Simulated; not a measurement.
**Formation energy and levels of the substitutional impurity Te_O in Al2O3 (R-3c)**

Aim: at which Fermi levels does Te_O in Al2O3 (R-3c) change its charge? The model is a cell of 80 host atoms with 1 O taken out and 1 Te put in.

Main program and level: unnamed code; place-levels on PBEsol runs: charge-transition levels and formation energies with image-charge correction and potential alignment at the atomic sites; PAW set soft_1.

The experiments to compare with:

“Multi-petahertz electron interference in Cr:Al2O3 solid-state material” (2018, pmc:5906618) quotes from earlier work for Al2O3, alpha (corundum) (high-purity reference sample): band gap (optical band gap of host from absorption) 8.7 eV [literature value quoted for a high-purity sample; optical absorption edge, temperature …].

## Step 1: Starting point

The cell holds 80 atoms: 32 Al, 47 O and 1 Te. Its edges and angles: a = 10.278 Å, b = 10.278 Å, c = 10.278 Å, α = 55.3°, β = 55.3°, γ = 55.3°. It derives from Al2O3 (space group R-3c). Nearest the centre at fractional (0.625, 0.278, 0.472): Te49 at 0.00 Å, Al2 at 1.86 Å, Al41 at 1.86 Å, Al53 at 1.97 Å, Al54 at 1.97 Å, O16 at 2.53 Å, O80 at 2.53 Å, O58 at 2.62 Å.

The host's dielectric constants go in as inputs: (3.29, 3.29, 3.26) for the electrons alone, (9.66, 9.66, 11.75) with the ions, from a response run on this crystal (DFPT, PBEsol) at that run's own cell.

The cell's shortest repeat is 9.5 Å.

## Step 2: Charge states

Levels follow from differences of total energies between charge states, each relaxed by itself.

Each atom starts 0.05 Å or so off its site in a random direction: a symmetric start keeps its symmetry, and would miss off-centre moves and Jahn–Teller distortions. Forces are taken at one point at (¼, ¼, ¼). The cell holds 1 electron more than the neutral one, with a uniform background that keeps it neutral on the whole. The electron count is odd, so at least one spin is unpaired; this run locks the moment at 1 μB.

The sampling was tested on the host first: at the k-points planned (1x1x1 shifted 0.25 0.25 0.25) its energy lies 0.004 eV an atom from the dense-mesh value, under the bound of 0.02 eV set for this test; that bounds the host's error, not the defect's.

One of the inputs; charge, spin and start change from state to state.

Input file qm1_M1.relax/input.yaml:

```yaml
crystal:
  lattice:
    - [4.77330533, 2.75586912, 8.67524507]
    - [-4.77330533, 2.75586912, 8.67524507]
    - [0.0, -5.51173823, 8.67524507]
  atoms:
    - { symbol: Al, position: [0.3239766, 0.3239766, 0.3239766] }
    - { symbol: Al, position: [0.4260234, 0.4260234, 0.4260234] }
[... 8 atom lines left out ...]
    - { symbol: Al, position: [0.3239766, 0.3239766, 0.8239766] }
[... 4 atom lines left out ...]
    - { symbol: O, position: [0.47208415, 0.125, 0.77791585] }
[... 1 atom line left out ...]
    - { symbol: O, position: [0.375, 0.22208415, 0.52791585] }
[... 1 atom line left out ...]
    - { symbol: O, position: [0.27791585, 0.47208415, 0.625] }
[... 5 atom lines left out ...]
    - { symbol: O, position: [0.47208415, 0.625, 0.27791585] }
[... 14 atom lines left out ...]
    - { symbol: Al, position: [0.8239766, 0.3239766, 0.3239766] }
[... 3 atom lines left out ...]
    - { symbol: O, position: [0.72208415, 0.02791585, 0.375] }
    - { symbol: O, position: [0.97208415, 0.125, 0.27791585] }
    - { symbol: O, position: [0.52791585, 0.375, 0.22208415] }
[... 1 atom line left out ...]
    - { symbol: Te, position: [0.625, 0.27791585, 0.47208415] }
    - { symbol: O, position: [0.77791585, 0.47208415, 0.125] }
[... 2 atom lines left out ...]
    - { symbol: Al, position: [0.5739766, 0.0739766, 0.5739766] }
    - { symbol: Al, position: [0.6760234, 0.1760234, 0.6760234] }
[... 2 atom lines left out ...]
    - { symbol: O, position: [0.52791585, 0.375, 0.72208415] }
    - { symbol: O, position: [0.875, 0.22208415, 0.52791585] }
[... 3 atom lines left out ...]
    - { symbol: Al, position: [0.9260234, 0.9260234, 0.4260234] }
[... 2 atom lines left out ...]
    - { symbol: O, position: [0.72208415, 0.52791585, 0.375] }
[... 7 atom lines left out ...]
    - { symbol: Al, position: [0.5739766, 0.5739766, 0.5739766] }
[... 6 atom lines left out ...]
    - { symbol: O, position: [0.77791585, 0.97208415, 0.625] }
  host:
    repeats: [2, 2, 2]
    atoms:
      - { symbol: Al, position: [0.6479532, 0.6479532, 0.6479532] }
      - { symbol: Al, position: [0.8520468, 0.8520468, 0.8520468] }
      # ... 8 more atoms of the perfect host
total_charge: -1
basis:
  ecutwfc: 420
  xc_grid: 2
hamiltonian:
  xc: pbesol
  pseudopotentials: { kind: paw, paw: { folder: soft_1 }, xc_functional: pbe }
kpoints:
  mp_grid: { grid: [1, 1, 1], shift: [0.25, 0.25, 0.25] }
magnetization:
  spin_polarized: true
  initial_magnetization: 1
  spin_locking: { lock_magnetization: hard }
scf:
  occupations: { method: fixed }
  max_iter: 100
output:
  forces: true
  charged_corrections:
    epsilon: [3.29, 3.29, 3.26]
    static_epsilon: [9.66, 9.66, 11.75]
    defect_position: [0.625, 0.277916, 0.472084]
relax:
  f_tol: 0.02
  max_steps: 80
  random_displacement: { amplitude: 0.05, seed: 1569 }
checkpoint:
  write: "../qm1_M1.relax.run"
  compress: false
  write_wavefunctions: true
  write_every: 100000
```

Started as:

```bash
$ dft run input.yaml --threads 4 --pin off --max-ram 7536MiB --backend cpu --events-out ev --progress --plain --runs-dir out
```

Defect states can disperse in a cell of this size, so the energy is taken again at a 2×2×2 shifted mesh, on the relaxed structure.

The run of this state that the levels use, under PBEsol:

Input file qm1_M1.point/input.yaml:

```yaml
crystal:
  checkpoint: "../qm1_M1.relax.run"
  host: checkpoint
total_charge: -1
basis:
  ecutwfc: 420
  xc_grid: 2
hamiltonian:
  xc: pbesol
  pseudopotentials: { kind: paw, paw: { folder: soft_1 }, xc_functional: pbe }
kpoints:
  mp_grid: { grid: [2, 2, 2], shift: [0.5, 0.5, 0.5] }
magnetization:
  spin_polarized: true
  initial_magnetization: 1
  spin_locking: { lock_magnetization: hard }
scf:
  occupations: { method: fermi_dirac, width: 0.01 }
  max_iter: 100
output:
  forces: true
  eigenvalues: true
  charged_corrections:
    epsilon: [3.29, 3.29, 3.26]
    static_epsilon: [9.66, 9.66, 11.75]
    defect_position: [0.625, 0.277916, 0.472084]
  eigenstates: { localisation: true }
  populations: true
  efg: {}
  band_densities: [{ bands: [v1, v1] }, { bands: [c1, c1] }]
  write_density: true
  write_potential: true
  volumetric_format: npy
checkpoint:
  read: "../qm1_M1.relax.run"
  write: "../qm1_M1.point.run"
  compress: false
  write_wavefunctions: false
  write_every: 100000
```

Relaxations under PBEsol at one point at (¼, ¼, ¼); times on 4 threads of Arm Neoverse V1, shared host:

```tsv
charge	moment (μB)	occupations	outcome	steps	largest displacement against the far atoms (Å)	time
−1	1	fixed	converged	6	0.52	1.8 min
0	0	fixed	converged	6	0.52	55 s
+1	1	fixed	converged	14	1.12	4.2 min
```

Single points under PBEsol at a 2×2×2 shifted mesh; times on 4 threads of Arm Neoverse V1, shared host:

```tsv
charge	moment (μB)	occupations	outcome	time
−1	1	fermi-dirac	converged	2.6 min
0	0	fermi-dirac	converged	67 s
+1	1	fermi-dirac	converged	2.7 min
```

Distances (Å) from Te49 to the nearest atoms after relaxation with PBEsol:

```tsv
charge	moment (μB)	1.	2.	3.	4.	5.	6.
−1	1	Al 2.26	Al 2.26	Al 2.36	Al 2.36	O 2.77	O 2.77
0	0	Al 2.26	Al 2.26	Al 2.35	Al 2.35	O 2.77	O 2.78
+1	1	Al 2.34	Al 2.36	Al 2.38	O 2.40	Al 2.58	O 2.67
```

## Step 3: Levels against the band edges, PBEsol

A charged cell interacts with its images and the background, and its potential has another zero than the host's. place-levels removes the first by a point-charge model, screened by the static dielectric constant since the ions have relaxed around the charge, and the second by comparing potentials at atoms far from the defect.

The host is a run of the defect-free crystal in the same cutoffs, grids and k-points, so that basis and sampling errors cancel in part in the differences. The host is run in a cell of 10 atoms on a matching mesh. Its band edges are searched through the zone by a band path, so the gap is smaller than, or equal to, that on the mesh. Chemical potentials are energies per atom of O (O2 molecule) and Te (trigonal tellurium), run with the same functional and cutoff.

Input file levels.point.yaml:

```yaml
host:
  run: host.point.run
states: [qm1_M1.point.run, q0.point.run, qp1_M1.point.run]
geometry_from:
  qm1_M1.point.run: qm1_M1.relax.run
  q0.point.run: q0.relax.run
  qp1_M1.point.run: qp1_M1.relax.run
  host.point.run: host.relax.run
chemical_potentials:
  O:
    energy: -558.291301
    dataset: <sha256 of the dataset>
  Te:
    energy: -6901.600714
    dataset: <sha256 of the dataset>
epsilon: [3.29, 3.29, 3.26]
static_epsilon: [9.66, 9.66, 11.75]
vertical:
  - { from: qm1_M1.point.run, to: qm1_M1.point_neutral.run }
  - { from: qp1_M1.point.run, to: qp1_M1.point_neutral.run }
```

Started as:

```bash
$ dft place-levels levels.point.yaml -- --threads 4 --pin off --max-ram 7536MiB
```

Numbers of over 12 decimals in the logs are rounded to 6 here.

The program printed:

```text
[... repeated set-up lines and file paths are left out, and long positions are rounded to six places ...]
(+1/0) 2.746 eV above the valence edge, 3.293 eV under the conduction edge
(0/-1) 6.063 eV above the valence edge (+7.208 eV without the band-filling correction), in the conduction band
formation energy of charge +1: +11.441 eV with the Fermi level at the valence edge
formation energy of charge 0: +14.187 eV with the Fermi level at the valence edge
formation energy of charge -1: +20.250 eV with the Fermi level at the valence edge
vertical -1 to 0: no energy, since no alignment is typed
  the change from vertical[0].from (qm1_M1.point.run) to vertical[0].to (qm1_M1.point_neutral.run): by its potential at epsilon [3.29, 3.29, 3.26] it stands at 0.126 0.423 0.334, with an rms radius of about 5.8 Å (3.2 3.4 3.4 Å across the planes of the cell's [...]
vertical +1 to 0: no energy, since no alignment is typed
  the change from vertical[1].from (qp1_M1.point.run) to vertical[1].to (qp1_M1.point_neutral.run): by its potential at epsilon [3.29, 3.29, 3.26] it stands at 0.661 0.321 0.435, with an rms radius of about 1.7 Å (0.7 1.4 0.7 Å across the planes of the cell's [...]
  edges by pbesol, gap 6.038 eV; the host is sampled to repeats of 19.09 Å
  the defect's cells are sampled to repeats of 19.09 Å, like sampling
  charge +1: -50170.5367 eV with its correction of +0.605 eV, at epsilon [9.66, 9.66, 11.75], aligned at sites: +0.3761 eV, mean over 29 atomic sites at or beyond 4.77 Å from the defect at [0.6250, 0.2779, 0.4721], with -0.028280 for the charge's moments and [...]
  charge 0: +0.000 eV for its dipole among its images, +0.000 omitted
  charge -1: -50145.5726 eV with its correction of -0.316 eV, at epsilon [9.66, 9.66, 11.75], aligned at sites: +0.5446 eV, mean over 29 atomic sites at or beyond 4.77 Å from the defect at [0.6250, 0.2779, 0.4721], with +0.000000 for the charge's moments and [...]
  of states[2] (qp1_M1.point.run): its alignment with the host at atomic sites is doubtful: the mean over the far sites moves by -0.0731 eV from their farther parts to their nearer, more than 0.05 eV. [...]
  of states[0] (qm1_M1.point.run): it parts from the run at its places by a charge that spreads by about 3.4 Å along one vector (1.4 Å or more is wide), by its potential at epsilon [3.29, 3.29, 3.26], taken for that of held ions (one typed too small widens [...]
  of vertical[0].from (qm1_M1.point.run): its displacements don't fall off away from the defect: farther atoms stand 0.023 Å off the host's places. [...]
  of vertical[0].to (qm1_M1.point_neutral.run): its displacements don't fall off away from the defect: farther atoms stand 0.023 Å off the host's places. [...]
  of vertical[1].from (qp1_M1.point.run): its displacements don't fall off away from the defect: farther atoms stand 0.041 Å off the host's places. [...]
  of vertical[1].to (qp1_M1.point_neutral.run): its displacements don't fall off away from the defect: farther atoms stand 0.041 Å off the host's places. [...]
```

It took 0.38 s on 4 threads of Arm Neoverse V1, shared host.

Levels between the charges placed, in eV above the valence top:

```tsv
	gap (eV)	(+1/0)	(0/−1)
PBEsol	6.04	2.75	6.06
```

Corrections by state:

```tsv
charge	moment (μB)	image terms and alignment (eV)	band filling (eV)	ε used	over the lowest of its charge, as the program ranks them, band filling apart (eV)
+1	1.0	0.605	-	principal values (9.66, 9.66, 11.75)	0.000
0	0.0	0.000	-	-	0.000
−1	1.0	-0.316	-1.145	principal values (9.66, 9.66, 11.75)	0.000
```

The charged structures listed were also run neutral, and place-levels reads from each pair, by the potential or the spins, how wide the charge is by which they differ; that can be the carrier of either run.

```tsv
charge	rms radius (Å)	spread where it is widest against the cell (Å)	wide from (Å)	reading
+1	1.7	1.35	1.36	narrow
−1	5.8	3.40	1.36	wide
```

The neutral runs of these pairs need not share the spin of the lowest neutral state, and very wide values only mean spread over the cell.

From the program's caveats on the states, each cut to its opening words:

- charge +1 (1 μB): its alignment with the host at atomic sites is doubtful: the mean over the far sites moves by -0.0731 eV from their farther parts to their nearer, more than [...]
- charge +1 (1 μB): its displacements don't fall off away from the defect: farther atoms stand 0.041 Å off the host's places
- charge −1 (1 μB): it parts from the run at its places by a charge that spreads by about 3.4 Å along one vector (1.4 Å or more is wide), by its potential at epsilon [3.29, 3.29, [...]
- charge −1 (1 μB): a band-filling correction moves a carrier to the host's band edge, which changes its energy by -1.145 eV
- charge −1 (1 μB): its displacements don't fall off away from the defect: farther atoms stand 0.023 Å off the host's places
- charge −1 (1 μB): its moments are held at its close (magnetization.spin_locking), by a field of 0.423 eV a Bohr magneton, and its energy and levels are of the state that this [...]

The host's formation energy from the elements is -3.093 eV per atom; it sets how far the chemical potentials can move.

Limit set by the element alone; other compounds of these elements are not counted. Chemical potentials from the elements' reference states: Al 0.00 eV, O -5.15 eV, Te 0.00 eV. Formation energy by charge state (Al-rich; gap 6.04 eV):

```tsv
charge	at valence top (eV)	at conduction bottom (eV)	correction included (eV)
+1	6.29	12.32	0.60
0	9.03	9.03	0.00
−1	15.10	9.06	-1.46
```

(Fermi level (eV), lowest formation energy (eV)): (0.00, 6.29), (0.55, 6.83), (1.10, 7.38), (1.65, 7.93), (2.19, 8.48), (2.74, 9.03), (3.30, 9.03), (3.84, 9.03), (4.39, 9.03), (4.94, 9.03), (5.49, 9.03), (6.04, 9.03)

Limit set by the element alone; other compounds of these elements are not counted. Chemical potentials from the elements' reference states: O 0.00 eV, Al -7.73 eV, Te 0.00 eV. Formation energies (O-rich), with the Fermi level at the valence top and at the conduction bottom (gap 6.04 eV):

```tsv
charge	at valence top (eV)	at conduction bottom (eV)	correction included (eV)
+1	11.44	17.48	0.60
0	14.19	14.19	0.00
−1	20.25	14.21	-1.46
```

(Fermi level (eV), lowest formation energy (eV)): (0.00, 11.44), (0.55, 11.99), (1.10, 12.54), (1.65, 13.09), (2.19, 13.64), (2.74, 14.18), (3.30, 14.19), (3.84, 14.19), (4.39, 14.19), (4.94, 14.19), (5.49, 14.19), (6.04, 14.19)

## Step 4: The same at the relaxations' own k-points

The relaxations' own energies give the levels at their sampling, for comparison.

Input file levels.relax_mesh.yaml:

```yaml
host:
  run: host.relax.run
states: [qm1_M1.relax.run, q0.relax.run, qp1_M1.relax.run]
chemical_potentials:
  O:
    energy: -558.291301
    dataset: <sha256 of the dataset>
  Te:
    energy: -6901.600714
    dataset: <sha256 of the dataset>
```

Started as:

```bash
$ dft place-levels levels.relax_mesh.yaml -- --threads 4 --pin off --max-ram 7536MiB
```

The program printed:

```text
(+1/0) 2.767 eV above the valence edge, 3.269 eV under the conduction edge
[...]
formation energy of charge +1: +11.446 eV with the Fermi level at the valence edge
formation energy of charge 0: +14.213 eV with the Fermi level at the valence edge
formation energy of charge -1: +20.278 eV with the Fermi level at the valence edge
  edges by pbesol, gap 6.036 eV; the host is sampled to repeats of 9.55 Å
[... the lines on each state left out ...]
```

Elapsed: 0.13 s, on 4 threads.

Levels between neighbouring charges, in eV above the valence top:

```tsv
	gap (eV)	(+1/0)	(0/−1)
one point at (¼, ¼, ¼)	6.04	2.77	6.07
a 2×2×2 shifted mesh	6.04	2.75	6.06
```

Going from one point at (¼, ¼, ¼) to a 2×2×2 shifted mesh moves the levels that carry no band-filling term by up to 0.02 eV and formation energies against the elements by up to 0.03 eV; band-filling terms, which differ between samplings, are in these energies.

## Step 5: What came out

| Quantity | Value |
| --- | --- |
| gap of the host | 6.04 eV (PBEsol) |
| level (plus 1/0) | 2.75 eV above the valence top |
| level (0/minus 1) | 6.06 eV above the valence top, past the conduction bottom (7.21 eV above the valence top without the band-filling term) |
| lowest of the charges placed, just above the valence top (0.02 eV) | +1 |
| lowest of the charges placed, just below the conduction bottom (0.02 eV) | 0 |
| lowest formation energy at mid-gap of the charges run, Al-rich | 9.03 eV |
| lowest formation energy at mid-gap of the charges run, O-rich | 14.19 eV |

In words: Of the charges placed (−1, 0 and +1), the lowest changes at 2.75 eV (+1/0) above the valence top, in a gap of 6.04 eV. Charges above +1 were not placed, so these runs say nothing of levels that involve them. States placed: +1 at 1 μB; 0 at 0 μB; −1 at 1 μB. Other spin states or structures, where not listed, weren't placed. The program finds carriers beyond a band edge of the host and adds a band-filling term at charge −1 (-1.14 eV); steps to such a charge show no bound level, and a defect level inside a band would be read the same way. Te is taken at its element; compounds, which aren't counted here, bound the chemical potentials and would shift these formation energies. Going from one point at (¼, ¼, ¼) to a 2×2×2 shifted mesh moves the levels that carry no band-filling term by up to 0.02 eV and formation energies against the elements by up to 0.03 eV; band-filling terms, which differ between samplings, are in these energies. The program doubts the alignment of potentials for at least one state, a sign that the cell is small. Keep in mind: PBEsol makes the gap too small and tends to spread out bound carriers; where a gas molecule sets a chemical potential or the host's formation energy, its binding is uncorrected; spin–orbit coupling, which can matter with heavy atoms, is left out.

Calculation against experiment:

| quantity | measured | PBEsol |
| --- | --- | --- |
| band gap (least gap of the host; the measured gap is an optical one, which needn't be the least gap) (eV) | 8.7 | 6.04 (-2.66 eV) |

Measured values from pmc:5906618 (2018).

**Verdict.** The band gap is off by -2.66 eV: a clear miss. Local and semilocal functionals usually give gaps below the measured ones. An optical gap can lie under the band gap by the exciton's binding. Zero-point and thermal motion shift the measured gap.

[Logs are printed without paths, hosts, clocks, repeated set-up lines and the standing remarks that a program may print on its own settings, such as how far it seeks lower states.]

[Hosts, paths, dates, database ids (printed as entryN), source tags and the programs' standing remarks are cut or masked in the printed files.]

[Where a table of states has a column of steps, it counts the stored structures, which are thinned; the runs took as many ionic steps or more.]

[A defect's name tells the site on which it was built; relaxed atoms can leave that site.]

[For some hosts the program warned that the k-mesh of the response run may be too coarse for force constants and the static dielectric constant; such warnings are not shown here.]
